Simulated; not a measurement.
# Li_i (void) (+1) in a 72-atom cell of ZnO (P6_3mc), part 2 of 2

How does the lattice of ZnO (P6_3mc) respond to Li_i (void) at charge +1, and which states lie at the filling edge? The model is a cell of 72 host atoms with 1 Li put in.

Plane-wave PAW DFT, r2SCAN; relaxation and single points of a defect supercell at fixed charge in a uniform background.

So far: The structure; Relaxing the atoms, r2SCAN.

### Step 3. Single point

Level of this step: plane-wave PAW DFT, r2SCAN; single point of a charged defect supercell on the structure relaxed with r2SCAN; PAW set soft_1.

The relaxed structure is kept and the sampling changed to a 2×2×2 shifted mesh. This run also reports how far each state near the gap is spread.

The sampling is now a 2×2×2 shifted mesh.

The input, qp1.point/input.yaml:

```yaml
crystal:
  checkpoint: "../qp1.relax.run"
  host: checkpoint
total_charge: 1
basis:
  ecutwfc: 500
  xc_grid: 2
hamiltonian:
  xc: r2scan
  pseudopotentials: { kind: paw, paw: { folder: soft_1 } }
kpoints:
  mp_grid: { grid: [2, 2, 2], shift: [0.5, 0.5, 0.5] }
scf:
  occupations: { method: fermi_dirac, width: 0.01 }
  max_iter: 80
output:
  forces: true
  eigenvalues: true
  charged_corrections:
    epsilon: [5.3, 5.3, 5.34]
    static_epsilon: [10.07, 10.07, 10.93]
    defect_position: [0.666667, 0.666667, 0.095078]
  eigenstates: { localisation: true }
  populations: true
  band_densities: [{ bands: [v1, v1] }, { bands: [c1, c1] }]
  write_density: true
  write_potential: true
  volumetric_format: npy
checkpoint:
  read: "../qp1.relax.run"
  write: "../qp1.point.run"
  compress: false
  write_wavefunctions: false
  write_every: 100000
```

Run with:

```bash
$ dft run input.yaml --threads 4 --pin off --max-ram 15073MiB --backend cpu --events-out ev --progress --plain --runs-dir out
```

Numbers of over 12 decimals in the logs are rounded to 6 here.

The program printed:

```text
[...]
crystal.checkpoint: the structure is that of <dir>, a `relax` run, at its step 7: its result, under r2scan at a charge of 1 e; 73 atoms read, 0 with a starting moment; crystal.structure_sha256 for this input is
[...]
Crystal: 73 atoms, lattice volume = 850.248 Å³
Basis set: ecut = 500 eV, 21561 PW (Γ), exchange–correlation on 144×144×160 points (8 copies of the dense FFT grid, shifted against one another)
Bands: 398, of which v1, the nominal top of the filled ones, is band 325 counted from 1 (324 counted from 0)
Symmetry: 1 space group operations
[...]
k-points: 4 of 8 (time reversal used)
[...]
SCF iter   7: F=-140431.902767 eV  HF=-140431.902767 eV  |F-HF|=5.48e-8  |Δ(HF+E_count)|=   4.47e-8  Δρ=3.58e-6  dr2=8.29e-8  dr2_τ=5.57e-9  ethr=1.54e-11  ⟨swp⟩=6.0  Hψ=10360  notcnv=0
SCF 1 converged in 7 iterations: F = -140431.902767 eV  dr2 = 8.29e-8
[...]
SCF converged after 7 iterations
Free energy (F): -140431.902767 eV
[...]
Internal energy: -140431.902767 eV  (E = F + TS)
E sigma→0 (E₀):  -140431.902767 eV
Fermi energy:    7.960479 eV
[...]
--- Forces (eV/Å), atoms counted from 1 ---
  atom   1  Zn    -0.00843830     0.00278346     0.00591385
  atom   2  Zn     0.01138118    -0.00388380     0.00386352
  [... 31 atoms left out ...]
  atom  34  Zn     0.00443980    -0.00236834    -0.00176869
  [... 1 atom left out ...]
  atom  36  O      0.01193776    -0.00530945    -0.01342893
  [... 2 atoms left out ...]
  atom  39  O     -0.00285906     0.00122027    -0.00344450
  [... 7 atoms left out ...]
  atom  47  O      0.00562689    -0.00396231     0.00068833
  [... 10 atoms left out ...]
  atom  58  Zn     0.00933049    -0.00184103     0.00380395
  [... 1 atom left out ...]
  atom  60  O     -0.00053664     0.00826136    -0.00870732
  [... 5 atoms left out ...]
  atom  66  Zn     0.00746695    -0.00115411     0.00042859
  [... 1 atom left out ...]
  atom  68  O      0.01700543    -0.00495379    -0.01175019
  [... 2 atoms left out ...]
  atom  71  O     -0.00202027     0.00165218    -0.00652855
  [... 1 atom left out ...]
  atom  73  Li    -0.02156175     0.00323243     0.01724125
  max |Σ_I F_I| component: 4.43e-3 eV/Å
[...]
F Makov-Payne    = n/a  (the rows are of the electrons' constant alone; dft place-levels tells what screens the charge)
[...]
--- Band table (eV) ---
[...]
[... further k-points left out ...]
--- Löwdin populations: 73 sites ---
  site symbol       q [e]
     0     Zn     10.5148
     1     Zn     10.5115
  [... 31 atoms left out ...]
    33     Zn     10.5228
  [... 1 atom left out ...]
    35      O      7.3131
  [... 2 atoms left out ...]
    38      O      7.3043
  [... 7 atoms left out ...]
    46      O      7.3044
  [... 10 atoms left out ...]
    57     Zn     10.5230
  [... 1 atom left out ...]
    59      O      7.3134
  [... 5 atoms left out ...]
    65     Zn     10.5229
  [... 1 atom left out ...]
    67      O      7.3133
  [... 2 atoms left out ...]
    70      O      7.3043
  [... 1 atom left out ...]
    72     Li      2.2911
  spilling = 0.009168 (of n_electrons = 650.000000)
--- Band densities, each state counted as filled ---
  window                                       electrons  max residual (eV)  cut levels
  bands: [v1, v1]                               2.000000             1.3e-9           0
  bands: [c1, c1]                               2.000000             2.5e-5           0
```

Run time: 3.2 min. Hardware: 4 threads of Arm Neoverse V1, shared host; peak memory 7.4 GiB.

Under r2SCAN at a 2×2×2 shifted mesh the largest force component on this structure is 0.02 eV/Å.

From eigenstates.tsv, first k-point; energies on the run's zero. The participation number counts the atoms that a state is spread over, of 73; bands count from 0.

```
spin  band  energy (eV)  occupation  participation  largest share on  share
both   319        6.520        2.00           54.5               O19   0.04
both   320        6.562        2.00           47.4               O16   0.04
both   321        6.578        2.00           54.0               O64   0.04
both   322        6.593        2.00           55.9               O48   0.04
both   323        6.719        2.00           58.0                O7   0.03
both   324        6.799        2.00           55.0                O8   0.04
both   325        9.589        0.00           72.0                O4   0.02
both   326       10.448        0.00           59.6               Zn9   0.03
both   327       10.474        0.00           60.0              Zn33   0.02
both   328       10.751        0.00           71.3               O15   0.02
both   329       11.369        0.00           58.4               O15   0.03
```

Under r2SCAN at the first k-point of a 2×2×2 shifted mesh, the highest filled state is spread over 55 of 73 atoms, and the lowest empty one, 2.79 eV above it, is spread over 72 of 73 atoms.

Valence electrons by atom (Löwdin), nearest atoms first, with the excess over far atoms of the same element, which can also hold differences between inequivalent host sites (the log counts sites from 0):

```
atom  distance from the centre (Å)  electrons  excess
Li73                          0.25      2.291       -
 O36                          2.01      7.313   0.003
 O68                          2.02      7.313   0.003
 O60                          2.02      7.313   0.003
Zn34                          2.27     10.523   0.009
Zn58                          2.27     10.523   0.009
Zn66                          2.27     10.523   0.009
 O39                          2.41      7.304  -0.006
```

Smooth density of the highest filled band in the ac plane at fractional y = 0.667, through the centre, with atoms of Li within 0.45 Å of it.

Ten steps, logarithmic in the rise over the least value, from '0' (0.00 × 1e-3 Å⁻³) to '9' (5.35 × 1e-3 Å⁻³), each cell a mean:
```
025677642014567642024666531
025788642014677642025776531
013566531002455421013554310
001222100000111100000111000
012333320012333310002322310
024555531024555531024555531
136788741136788641135788641
147999852136898741136898741
135788641024677531124677530
012344310001233210001233200
001222210001212210001212210
024445531013444421013444420
025777642025677642025677641
036788752025788742025787642
024677642013566531014566531
001333210001232210001232210
001111100000111100000110000
012333320001222210001221100
024566530013455420013454310
124677530013566520024566420
013565420012455320013454310
001222100001122100001122100
012223210001112110001111100
023445431012334421013443320
```
Columns run along a (9.7 Å), rows up along c (10.4 Å). Atoms in or near the plane, at fractional coordinates: Li at (0.67, 0.12).

Smooth density of the lowest empty band in the ac plane at fractional y = 0.667, through the centre, with atoms of Li within 0.45 Å of it.

Ten steps, logarithmic in the rise over the least value, from '0' (0.45 × 1e-3 Å⁻³) to '9' (3.36 × 1e-3 Å⁻³), each cell a mean:
```
987534789987545688887645789
886444678887555577776454688
887655788887666678877656788
998888889999888889988888899
999988999999988999999988999
999877899999877899999877899
887644678887644678887644678
876554567876444577876544567
887655678887655678887655678
988777888998888889998888889
999888999999989999999989999
998877899998877899998877899
887545788887545788887545788
876444678876444578876444578
887655788887656788887656788
998888899999888899999888899
999989999999999999999999999
999877899999877899999877899
998655789998655678887655689
887554578887555552045565578
887655688887655537854555678
998888899998877766757777899
999989999999888888788888999
999877899999877899998877899
```
Columns run along a (9.7 Å), rows up along c (10.4 Å). Atoms in or near the plane, at fractional coordinates: Li at (0.67, 0.12).

Electrostatic potential energy in the ac plane at fractional y = 0.667, through the centre, with atoms of Li within 0.45 Å of it. With pseudopotentials it is smooth inside the atoms' cores, unlike the true potential.

Ten even steps from '0' (0 eV) to '9' (12 eV), each cell a mean:
```
987412689987424788888633678
998767899998767899999766789
999988999999888999999988899
999888899998888899999888899
987655789987655789988655789
987401578987401578987401578
997512689997523689998523689
999766899999767899999767899
999988999999988999999988999
999888999999888899999888899
988656789987645789987645789
987302688987301688987301678
987412689997423689997523689
998766899998767899999767899
999988999999988999999988999
999888899998878899999877889
987655788887655789988755678
887401578886423678887622578
987522689987645676677644688
999767899999766641025667899
999988999999988610003789999
999888899999888610003788999
987645788988766641125666788
886301678886434676666533678
```
Columns run along a (9.7 Å; values clipped at the 3rd and 97th percentile), rows up along c (10.4 Å). Atoms in or near the plane, at fractional coordinates: Li at (0.67, 0.12).

From the caveats of place-levels on the r2SCAN run of this state at a 2×2×2 shifted mesh, each cut to its opening words:

- charge +1: it parts from the run at its places by a charge that spreads by about 4.1 Å along one vector (1.5 Å or more is wide), by its potential at epsilon [5.3, 5.3, [...]
- charge +1: its displacements don't fall off away from the defect: farther atoms stand 0.032 Å off the host's places

### Step 4. Outcome

```yaml
charge: +1
total_moment: none, the run has no spin polarisation
energy_gained_in_the_first_finished_relaxation_of_this_state_as_set_up: 2.23 eV, from the start as set up
largest_displacement_from_the_places_given_at_the_start: 0.24 Å
neighbours_of_li73: O 1.91, O 1.92, O 1.92, Zn 2.39, Zn 2.40, Zn 2.40, Zn 2.45, Zn 2.46, Zn 2.46 Å
highest_filled_state_at_the_first_k_point: spread over 55 of 73 atoms
lowest_empty_state_at_the_first_k_point: 2.79 eV above it, spread over 72 of 73 atoms
```

In words: At charge +1 the cell relaxes by 2.23 eV from its start (a figure that depends in part on that start) in its first finished relaxation; after the last one (r2SCAN) atoms stand up to 0.24 Å from the places given at the start; at the first k-point the highest filled state is spread over 55 of 73 atoms and the lowest empty one lies 2.79 eV above it. place-levels (r2SCAN) holds charge +1 at 0 μB, and puts (+1/0) at 1.25 eV (with band filling) above the valence top, with a gap of 1.23 eV. The energy fell by 2.227 eV from the randomly displaced start; against the sites as typed, Li73 ends farthest off, by 0.24 Å, once the mean shift is taken out. Against a neutral run at the same places, place-levels reads the difference in charge as wide (4.06 Å where it is widest against the cell, wide from 1.46 Å); the carrier so read can be that of either run. What this leaves open: r2SCAN makes the gap too small and tends to spread out bound carriers.

[Logs are printed without paths, hosts, clocks, repeated set-up lines and the standing remarks that a program may print on its own settings, such as how far it seeks lower states.]

[Hosts, paths, dates, database ids (printed as entryN), source tags and the programs' standing remarks are cut or masked in the printed files.]

[A defect's name tells the site on which it was built; relaxed atoms can leave that site.]

[For some hosts the program warned that the k-mesh of the response run may be too coarse for force constants and the static dielectric constant; such warnings are not shown here.]
